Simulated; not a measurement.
**CuI (Marshite): how robust is the cRPA U?**

What does U in CuI (Marshite) depend on besides the window?

Program: an electronic-structure code. Level of theory: constrained RPA on LDA, plane waves, PAW. Results are calculated unless marked as measured.

The database entry behind the starting cell differs from later determinations by our own check (about 0.15 % long (mineral sample)), so it need not match the best structure at ambient conditions.

### Step 1. Set-up

Symmetry: F-43m, No. 216, cubic system. The conventional cell has a = 6.063 Å, b = 6.063 Å, c = 6.063 Å, α = 90.00°, β = 90.00°, γ = 90.00°. Nearest to Cu lie 4 I at 2.63 Å. Nearest to I lie 4 Cu at 2.63 Å. Farther neighbours and most contacts between anions are not listed.

The cell and positions come from the Crystallography Open Database and are kept as given unless a step says otherwise. Spin-orbit coupling is left out unless a step names it. The default PAW set here is soft_2. Its files were made with PBE.

### Step 2. Base: Cu d, bands v5 to v1, 6×6×6 mesh, medium accuracy

Constrained RPA screens the interaction with every transition except those inside the target bands, which a later many-body model would treat itself.

The input, input.yaml:

```yaml
crystal:
  lattice:
    - [-3.0315, -3.0315, 0.0]
    - [-3.0315, 0.0, -3.0315]
    - [0.0, -3.0315, -3.0315]
  atoms:
    - { symbol: Cu, position: [0.25, 0.25, 0.25] }
    - { symbol: I, position: [0.0, 0.0, 0.0] }
kpoints:
  mp_grid: { grid: [6, 6, 6] }
hamiltonian:
  xc: lda
scf:
  occupations: { method: gaussian, width: 0.08 }
  n_extra_bands: 19
  max_iter: 150
output:
  crpa:
    kmesh: [6, 6, 6]
    target_bands: [v5, v1]
    projections: [{ species: Cu, l: d, shell: 3 }]
  local_orbitals:
    kmesh: [6, 6, 6]
    orbitals: [{ species: Cu, l: d, shell: 3 }]
    window: { bands: [v5, v1] }
    seedname: lo
```

On the command line:

```bash
$ dft run input.yaml --threads 4 --pin off --max-ram 9216MiB --backend cpu --events-out ev --progress --plain --runs-dir out
```

Numbers of over 12 decimals in the logs are rounded to 6 here.

The log of the run:

```text
scf.n_extra_bands = 19 over 18 filled bands (N_el = 36.0): the run solves 37 bands
Engine: dft, aarch64-unknown-linux-gnu
Pseudopotentials: kind: paw
Pseudopotential: Cu, paw, valence charge 19, recommended cutoff 420 eV (normal), Cu.paw
Pseudopotential: I, paw, valence charge 17, recommended cutoff 420 eV (normal), I.paw
Functional definition: SPW92
  exchange = slater_x
  correlation = pw_c
Crystal: 2 atoms, lattice volume = 55.719 Å³
Basis set: ecut = 420 eV, 1067 PW (Γ)
Bands: 37, of which v1, the nominal top of the filled ones, is band 18 counted from 1 (17 counted from 0)
Symmetry: 24 space group operations
Space group: F-43m (ITA 216), of the structure as read, at distance tolerance 3.8e-5 Å
k-points: 16 of 216 (time reversal used)
Non-local potential: Cu, projectors of the file, l = 0: 3, l = 1: 2, l = 2: 3, l = 3: 1
Non-local potential: I, projectors of the file, l = 0: 2, l = 1: 2, l = 2: 2, l = 3: 2
PAW form: soft (Blöchl's): semilocal exchange-correlation on the pseudo side does not see the compensation charge
PAW frozen core: Cu, regenerated for the run's functional, and the local potential with it (the file was generated under x = pbe(κ = 0.804, μ = 0.219515), c = pbe(β = 0.066725))
PAW frozen core: I, regenerated for the run's functional, and the local potential with it (the file was generated under x = pbe(κ = 0.804, μ = 0.219515), c = pbe(β = 0.066725))
PAW one-centre angular grid: Cu, 590 points (default); XC on 64 Gauss nodes
PAW one-centre angular grid: I, 590 points (default); XC on 64 Gauss nodes
Initial density: superposition of atomic densities (neutral atoms: chi_scale 0, normalization atom), corrected by the library's trained network
Initial wavefunctions: pseudopotential atomic-orbital guess
Functional: x = slater, c = lda
SCF iter   1: F=—  HF=-13911.721884 eV  |F-HF|=—  |Δ(HF+E_count)|=         —  Δρ=1.03e-2  dr2=2.61e-2  ethr=1.77e-3  ⟨swp⟩=5.6  Hψ=2813  notcnv=0  defer=107
preconditioner: auto → none  [insulator: Δε(μ)=0.850 eV  Ē_g=17.694 eV  σ=0.080 eV  W_gap=1.00  n_scr=14 (ndim 8)  ℏωp=21.1 eV  f_vac=0.179  D(μ)=0.00/eV (n_scr^D=0)  ε∞_Penn≈2.4]
SCF iter   2: F=—  HF=-13911.726078 eV  |F-HF|=—  |Δ(HF+E_count)|=   4.19e-3  Δρ=1.08e-2  dr2=4.48e-2  ethr=7.25e-5  ⟨swp⟩=2.0  Hψ=1095  notcnv=0  defer=215
SCF iter   3: F=—  HF=-13911.714815 eV  |F-HF|=—  |Δ(HF+E_count)|=   1.13e-2  Δρ=3.07e-3  dr2=2.34e-3  ethr=7.25e-5  ⟨swp⟩=2.0  Hψ=704  notcnv=0  defer=215
SCF iter   4: F=—  HF=-13911.714488 eV  |F-HF|=—  |Δ(HF+E_count)|=   3.27e-4  Δρ=6.64e-4  dr2=9.89e-5  ethr=6.51e-6  ⟨swp⟩=1.9  Hψ=698  notcnv=0  defer=190
SCF iter   5: F=—  HF=-13911.714483 eV  |F-HF|=—  |Δ(HF+E_count)|=   5.71e-6  Δρ=7.22e-5  dr2=2.09e-6  ethr=2.75e-7  ⟨swp⟩=2.2  Hψ=534  notcnv=0  defer=190
[...]
cRPA screening: q 2/216
cRPA screening: q 10/216 (q-point 3)
cRPA screening: q 18/216 (q-point 4)
cRPA screening: q 22/216 (q-point 8)
cRPA screening: q 28/216 (q-point 9)
cRPA screening: q 52/216 (q-point 10)
cRPA screening: q 76/216 (q-point 11)
cRPA screening: q 100/216 (q-point 12)
cRPA screening: q 112/216 (q-point 15)
cRPA screening: q 118/216 (q-point 16)
cRPA screening: q 142/216 (q-point 17)
cRPA screening: q 154/216 (q-point 22)
cRPA screening: q 157/216 (q-point 52)
cRPA screening: q 181/216 (q-point 53)
cRPA screening: q 205/216 (q-point 59)
SCF converged after 6 iterations
Free energy (F): -13911.714482 eV
Harris-Foulkes:  -13911.714482 eV  (|F-HF|=2.87e-10)
Internal energy: -13911.714482 eV  (E = F + TS)
E sigma→0 (E₀):  -13911.714482 eV
Fermi energy:    8.246608 eV
--- Per-component energies (eV) ---
  E_band       = -876.484264
  E_kinetic    = 490.770975
  E_local      = -7630.647108  (includes V_loc(G=0)·N_el)
  E_nonlocal   = 322.333592
  E_hartree    = 3538.477714
  E_xc         = -214.016338
  E_vxc        = -241.151074  (∫ρ·V_xc dr)
  E_paw        = -6265.733040  (= ΣΔE_a)
  E_vpaw       = -894.751913  (= ΣTr[D̂ρ^β])
  E_aug_tail   = 0.000299  (compensation charges beyond the density's cutoff)
  E_ewald      = -4154.131452
  E_core_change = 1.230875  (= ΣΔE_core)
  E_smearing   = -0.000000  (= −TS)
  E_closure    = 0.000000  (closes the sum)
  Σ components = -13911.714482   (vs F -13911.714482, Δ=0.00e0)
--- Band table (eV; the first three rows and the last of 16) ---
  k-point 0: bands = [... 14 lower, 5.8665, 7.7746, 7.7746, 7.7746, 8.7112, 12.6462, 12.6462, 12.6462, ... 15 higher]
  k-point 1: bands = [... 14 lower, 5.8575, 6.8607, 7.5773, 7.5773, 9.6914, 12.5857, 12.9940, 12.9940, ... 15 higher]
  k-point 2: bands = [... 14 lower, 5.8680, 6.1643, 7.2242, 7.2242, 9.8925, 13.2522, 13.2522, 14.0637, ... 15 higher]
  k-point 15: bands = [... 14 lower, 5.8246, 5.9476, 6.1422, 6.4328, 11.5520, 11.6335, 14.8040, 14.8570, ... 15 higher]
--- cRPA (band scheme, projected local orbitals): target bands 14..18 (1-based), 5 Wannier function(s), 6×6×6 mesh, 36 bands' worth read of 41 solved, ecut_chi 136.0 eV, v(q+G=0) probe_charge, pair densities all_electron ---
  bands read: the sum over 36 bands ends inside a degenerate multiplet in 15 slots, whose members it reads at an even weight; the widest, k=0: bands 36 to 38 (counted from 1) at 1/3 each
  χ-basis size per q: N_G = 181..212
  window electrons = 10.0000, filled by tetrahedron_uncorrected; constrained ε̄⁻¹(q = 0, 0) head = 0.128468; min gauge Gram eig = 0.5058
  Kanamori averages over each shell's own Wannier functions (sites counted from 0, functions from 1):
    Site 0, 3D, 5 of 5 d orbitals (Wannier functions 1, 2, 3, 4, 5; wannier90's mr 1, 2, 3, 4, 5):
      screened: U = 4.8502 eV, U' = 3.7089 eV, J = 0.5777 eV
      screened d-shell averages: U_bar = F0 = 3.9372 eV, J_bar = 0.8059 eV
      screened, to within: U = 4.7e-3 eV, U' = 4.7e-3 eV, J = 9.1e-4 eV
      screened d-shell averages, to within: U_bar = 3.3e-3 eV, J_bar = 1.3e-3 eV
      bare: V = 21.6770 eV, V' = 20.2051 eV, J = 0.7224 eV
      bare d-shell averages: V_bar = F0 = 20.4995 eV, J_bar = 1.0167 eV
  Hermiticity witness max|P − P†| over intra, direct and exchange elements: 2.13e-14 eV (screened), 1.07e-14 eV (bare)
  Reality witness max|Im| over intra, direct and exchange elements: 1.19e-12 eV (screened), 3.37e-13 eV (bare)
```

It took 8.4 min on 4 threads of Arm Neoverse V1, shared host; peak memory 0.69 GiB; 33 min of CPU time.

In the SCF lines HF is the Harris–Foulkes energy and dr2 the Hartree energy of the density residual, in eV; the loop may stop once dr2 is under the threshold and the program's other checks hold. Hψ counts applications of the Hamiltonian.

Numbers from this step:

| Property | Result |
| --- | --- |
| U | 4.850 eV |
| U prime (inter-orbital) | 3.709 eV |
| J | 0.5777 eV |
| bare V | 21.68 eV |
| bare J | 0.7224 eV |
| stated bound on U | 0.004676 eV |
| U over bare V | 0.2237 |
| electrons in the window | 10 |
| head of the constrained inverse dielectric matrix | 0.1285 |
| least eigenvalue of the projection's overlap | 0.5058 |
| target functions | 5 |
| bands in the sums | 36 |
| r.m.s. miss of the model bands | 0.01306 eV |
| width of the target bands | 2.036 eV |
| weight of the projected orbitals in the window | 0.8525 |

On the Cu d shell, screening brings the on-site interaction from 21.7 eV down to U = 4.85 eV.

### Step 3. Changed: 4×4×4 mesh

input.yaml, the sections that differ from step 2:

```yaml
output:
  crpa:
    kmesh: [4, 4, 4]
    target_bands: [v5, v1]
    projections: [{ species: Cu, l: d, shell: 3 }]
# crystal, kpoints, hamiltonian, scf: as in step 2
```

The log of the run:

```text
[...]
Crystal: 2 atoms, lattice volume = 55.719 Å³
Basis set: ecut = 420 eV, 1067 PW (Γ)
Bands: 37, of which v1, the nominal top of the filled ones, is band 18 counted from 1 (17 counted from 0)
[... 1 set-up line as in the run before ...]
[...]
k-points: 16 of 216 (time reversal used)
[...]
SCF iter   1: F=—  HF=-13911.721884 eV  |F-HF|=—  |Δ(HF+E_count)|=         —  Δρ=1.03e-2  dr2=2.61e-2  ethr=1.77e-3  ⟨swp⟩=5.6  Hψ=2813  notcnv=0  defer=107
[...]
SCF iter   6: F=-13911.714482 eV  HF=-13911.714482 eV  |F-HF|=2.87e-10  |Δ(HF+E_count)|=   3.31e-7  Δρ=4.30e-6  dr2=6.09e-9  ethr=2.78e-10  ⟨swp⟩=8.6  Hψ=3460  notcnv=0
SCF 1 converged in 6 iterations: F = -13911.714482 eV  dr2 = 6.09e-9
[...]
NSCF: frozen V_eff on 8 k-points
[...]
cRPA screening: q 1/64
cRPA screening: q 2/64
cRPA screening: q 10/64 (q-point 3)
cRPA screening: q 14/64 (q-point 6)
cRPA screening: q 20/64 (q-point 7)
cRPA screening: q 44/64 (q-point 8)
cRPA screening: q 56/64 (q-point 11)
cRPA screening: q 59/64 (q-point 28)
SCF converged after 6 iterations
Free energy (F): -13911.714482 eV
[...]
Internal energy: -13911.714482 eV  (E = F + TS)
E sigma→0 (E₀):  -13911.714482 eV
Fermi energy:    8.246608 eV
[...]
--- Band table (eV; the first three rows and the last of 16) ---
  k-point 0: bands = [... 14 lower, 5.8665, 7.7746, 7.7746, 7.7746, 8.7112, 12.6462, 12.6462, 12.6462, ... 15 higher]
  k-point 1: bands = [... 14 lower, 5.8575, 6.8607, 7.5773, 7.5773, 9.6914, 12.5857, 12.9940, 12.9940, ... 15 higher]
  k-point 2: bands = [... 14 lower, 5.8680, 6.1643, 7.2242, 7.2242, 9.8925, 13.2522, 13.2522, 14.0637, ... 15 higher]
  k-point 15: bands = [... 14 lower, 5.8246, 5.9476, 6.1422, 6.4328, 11.5520, 11.6335, 14.8040, 14.8570, ... 15 higher]
[...]
χ-basis size per q: N_G = 181..210
[...]
screened: U = 4.7600 eV, U' = 3.6186 eV, J = 0.5784 eV
      screened d-shell averages: U_bar = F0 = 3.8469 eV, J_bar = 0.8067 eV
      screened, to within: U = 4.8e-3 eV, U' = 4.8e-3 eV, J = 9.2e-4 eV
      screened d-shell averages, to within: U_bar = 3.3e-3 eV, J_bar = 1.3e-3 eV
      bare: V = 21.7152 eV, V' = 20.2439 eV, J = 0.7227 eV
      bare d-shell averages: V_bar = F0 = 20.5382 eV, J_bar = 1.0170 eV
[...]
```

Wall time 74 s (4 threads); peak memory 0.54 GiB; 4.7 min of CPU time.

This step gave:

```
U                                                 : 4.760 eV
U prime (inter-orbital)                           : 3.619 eV
J                                                 : 0.5784 eV
bare V                                            : 21.72 eV
bare J                                            : 0.7227 eV
stated bound on U                                 : 0.004716 eV
U over bare V                                     : 0.2192
electrons in the window                           : 10
head of the constrained inverse dielectric matrix : 0.08509
least eigenvalue of the projection's overlap      : 0.5058
target functions                                  : 5
bands in the sums                                 : 36
width of the target bands                         : 2.036 eV
weight of the projected orbitals in the window    : 0.8525
```

On the Cu d shell, screening brings the on-site interaction from 21.7 eV down to U = 4.76 eV.

### Step 4. Changed: 2×2×2 mesh

input.yaml, as its differences from that of step 3:

```diff
@@ -18,3 +18,3 @@
   crpa:
-    kmesh: [4, 4, 4]
+    kmesh: [2, 2, 2]
     target_bands: [v5, v1]
```

The log of the run:

```text
[...]
Crystal: 2 atoms, lattice volume = 55.719 Å³
Basis set: ecut = 420 eV, 1067 PW (Γ)
Bands: 37, of which v1, the nominal top of the filled ones, is band 18 counted from 1 (17 counted from 0)
[... 1 set-up line as in the run before ...]
[...]
k-points: 16 of 216 (time reversal used)
[...]
χ-basis size per q: N_G = 181..210
[...]
screened: U = 3.8411 eV, U' = 2.7584 eV, J = 0.5525 eV
      screened d-shell averages: U_bar = F0 = 2.9749 eV, J_bar = 0.7690 eV
      screened, to within: U = 5.3e-3 eV, U' = 5.3e-3 eV, J = 9.2e-4 eV
      screened d-shell averages, to within: U_bar = 3.9e-3 eV, J_bar = 1.3e-3 eV
      bare: V = 21.3142 eV, V' = 19.8752 eV, J = 0.6965 eV
      bare d-shell averages: V_bar = F0 = 20.1630 eV, J_bar = 0.9843 eV
[...]
[key lines of the parts left out:]
SCF converged after 6 iterations
Free energy (F): -13911.714482 eV
Fermi energy:    8.246608 eV
```

Wall time 6 s (4 threads); peak memory 0.48 GiB; 20 s of CPU time.

Numbers from this step:

```
U                                                 : 3.841 eV
U prime (inter-orbital)                           : 2.758 eV
J                                                 : 0.5525 eV
bare V                                            : 21.31 eV
bare J                                            : 0.6965 eV
stated bound on U                                 : 0.005262 eV
U over bare V                                     : 0.1802
electrons in the window                           : 10
head of the constrained inverse dielectric matrix : 0.02258
least eigenvalue of the projection's overlap      : 0.5058
target functions                                  : 5
bands in the sums                                 : 36
width of the target bands                         : 2.036 eV
weight of the projected orbitals in the window    : 0.8525
```

On the Cu d shell, screening brings the on-site interaction from 21.3 eV down to U = 3.84 eV.

### Step 5. Changed: accuracy low

input.yaml, as its differences from that of step 4:

```diff
@@ -18,4 +18,5 @@
   crpa:
-    kmesh: [2, 2, 2]
+    kmesh: [6, 6, 6]
     target_bands: [v5, v1]
     projections: [{ species: Cu, l: d, shell: 3 }]
+    accuracy: low
```

The log of the run:

```text
[...]
Crystal: 2 atoms, lattice volume = 55.719 Å³
Basis set: ecut = 420 eV, 1067 PW (Γ)
Bands: 37, of which v1, the nominal top of the filled ones, is band 18 counted from 1 (17 counted from 0)
[... 1 set-up line as in the run before ...]
[...]
k-points: 16 of 216 (time reversal used)
[...]
χ-basis size per q: N_G = 181..212
[...]
screened: U = 4.8452 eV, U' = 3.7043 eV, J = 0.5774 eV
      screened d-shell averages: U_bar = F0 = 3.9325 eV, J_bar = 0.8056 eV
      screened, to within: U = 6.0e-2 eV, U' = 6.0e-2 eV, J = 8.6e-3 eV
      screened d-shell averages, to within: U_bar = 4.7e-2 eV, J_bar = 1.2e-2 eV
      bare: V = 21.6770 eV, V' = 20.2051 eV, J = 0.7224 eV
      bare d-shell averages: V_bar = F0 = 20.4995 eV, J_bar = 1.0167 eV
[...]
[key lines of the parts left out:]
SCF converged after 6 iterations
Free energy (F): -13911.714482 eV
Fermi energy:    8.246608 eV
```

It took 5.3 min on 4 threads; peak memory 0.63 GiB; 20 min of CPU time.

This step gave:

```
U                                                 : 4.845 eV
U prime (inter-orbital)                           : 3.704 eV
J                                                 : 0.5774 eV
bare V                                            : 21.68 eV
bare J                                            : 0.7224 eV
stated bound on U                                 : 0.05968 eV
U over bare V                                     : 0.2235
electrons in the window                           : 10
head of the constrained inverse dielectric matrix : 0.1285
least eigenvalue of the projection's overlap      : 0.5058
target functions                                  : 5
bands in the sums                                 : 36
width of the target bands                         : 2.036 eV
weight of the projected orbitals in the window    : 0.8525
```

On the Cu d shell, screening brings the on-site interaction from 21.7 eV down to U = 4.85 eV.

### Step 6. Changed: accuracy high

input.yaml, as its differences from that of step 5:

```diff
@@ -21,2 +21,2 @@
     projections: [{ species: Cu, l: d, shell: 3 }]
-    accuracy: low
+    accuracy: high
```

The log of the run:

```text
[...]
Crystal: 2 atoms, lattice volume = 55.719 Å³
Basis set: ecut = 420 eV, 1067 PW (Γ)
Bands: 37, of which v1, the nominal top of the filled ones, is band 18 counted from 1 (17 counted from 0)
[... 1 set-up line as in the run before ...]
[...]
k-points: 16 of 216 (time reversal used)
[...]
χ-basis size per q: N_G = 181..212
[...]
screened: U = 4.8503 eV, U' = 3.7090 eV, J = 0.5777 eV
      screened d-shell averages: U_bar = F0 = 3.9372 eV, J_bar = 0.8059 eV
      screened, to within: U = 1.7e-3 eV, U' = 1.7e-3 eV, J = 1.7e-4 eV
      screened d-shell averages, to within: U_bar = 1.5e-3 eV, J_bar = 2.3e-4 eV
      bare: V = 21.6770 eV, V' = 20.2051 eV, J = 0.7224 eV
      bare d-shell averages: V_bar = F0 = 20.4995 eV, J_bar = 1.0167 eV
[...]
[key lines of the parts left out:]
SCF converged after 6 iterations
Free energy (F): -13911.714482 eV
Fermi energy:    8.246608 eV
```

Run time: 9.4 min. Hardware: 4 threads; peak memory 0.76 GiB; 36 min of CPU time.

This step gave:

```yaml
u: 4.850 eV
u_prime_inter_orbital: 3.709 eV
j: 0.5777 eV
bare_v: 21.68 eV
bare_j: 0.7224 eV
stated_bound_on_u: 0.001666 eV
u_over_bare_v: 0.2238
electrons_in_the_window: 10
head_of_the_constrained_inverse_dielectric_matrix: 0.1285
least_eigenvalue_of_the_projection_s_overlap: 0.5058
target_functions: 5
bands_in_the_sums: 36
width_of_the_target_bands: 2.036 eV
weight_of_the_projected_orbitals_in_the_window: 0.8525
```

On the Cu d shell, screening brings the on-site interaction from 21.7 eV down to U = 4.85 eV.

### Step 7. Changed: a keyword of another program

input.yaml, as its differences from that of step 6:

```diff
@@ -21,2 +21,2 @@
     projections: [{ species: Cu, l: d, shell: 3 }]
-    accuracy: high
+    LDISENTANGLED: 1
```

The log of the run:

```text
Error: YAML parse error: error: line 22 column 5: unknown field `LDISENTANGLED`, expected one of accuracy, bounded_pairs, pair_densities, n_empty_bands, n_guard_bands, ecut_chi, kmesh, target_bands, projections
  --> <input>:22:5
   |
20 |     target_bands: [v5, v1]
21 |     projections: [{ species: Cu, l: d, shell: 3 }]
22 |     LDISENTANGLED: 1
   |     ^ unknown field `LDISENTANGLED`, expected one of accuracy, bounded_pairs, pair_densities, n_empty_bands, n_guard_bands, ecut_chi, kmesh, target_bands, projections
```

Elapsed: 0.02 s, on 4 threads; peak memory 0.023 GiB.

The input was rejected at the start.

The program's message: “Error: YAML parse error: error: line 22 column 5: unknown field `LDISENTANGLED`, expected one of accuracy, bounded_pairs, pair_densities, n_empty_bands, n_guard_bands, ecut_chi, kmesh, target_bands, p …”

The fault put into this input: a keyword of another program.

### Step 8. Side by side

Times are wall times on 4 threads of Arm Neoverse V1, shared host, good to a factor of about two.

```csv
run,bare V (eV),U (eV),J (eV),bound on U (eV),width (eV),time
target window,21.68,4.850,0.578,0.0047,2.04,8.4 min
4×4×4 mesh,21.72,4.760,0.578,0.0047,2.04,74 s
2×2×2 mesh,21.31,3.841,0.552,0.0053,2.04,6 s
accuracy low,21.68,4.845,0.577,0.0597,2.04,5.3 min
accuracy high,21.68,4.850,0.578,0.0017,2.04,9.4 min
```

### Step 9. Outcome

* target window: U 4.85 eV, J 0.58 eV
* 4×4×4 mesh: U 4.76 eV, J 0.58 eV
* 2×2×2 mesh: U 3.84 eV, J 0.55 eV
* accuracy low: U 4.85 eV, J 0.58 eV
* accuracy high: U 4.85 eV, J 0.58 eV

In words: 4×4×4 mesh moves U by −0.09 eV at 0.15 times the time. 2×2×2 mesh moves U by −1.01 eV at 0.012 times the time. Accuracy low moves U by −0.01 eV (within the solver's bounds, for the mean over orbitals). Accuracy high moves U by +0.00 eV (within the solver's bounds, for the mean over orbitals). The printed bound covers the solver alone, not the mesh, and no denser mesh than the base was run. The parent state is non-magnetic and the interaction static (zero frequency); U depends on the window and the orbitals, so it belongs to this model alone.

[Paths, hosts, dates, memory and timing lines, banners, echoed tables and standing remarks are left out of the program output.]

[Logs are printed without paths, hosts, clocks, repeated set-up lines and the standing remarks that a program may print on its own settings, such as how far it seeks lower states.]

[Runs of the session that timed out or met a known fault of the program may be left out.]

[Hosts, paths, dates, database ids (printed as entryN), source tags and the programs' standing remarks are cut or masked in the printed files.]
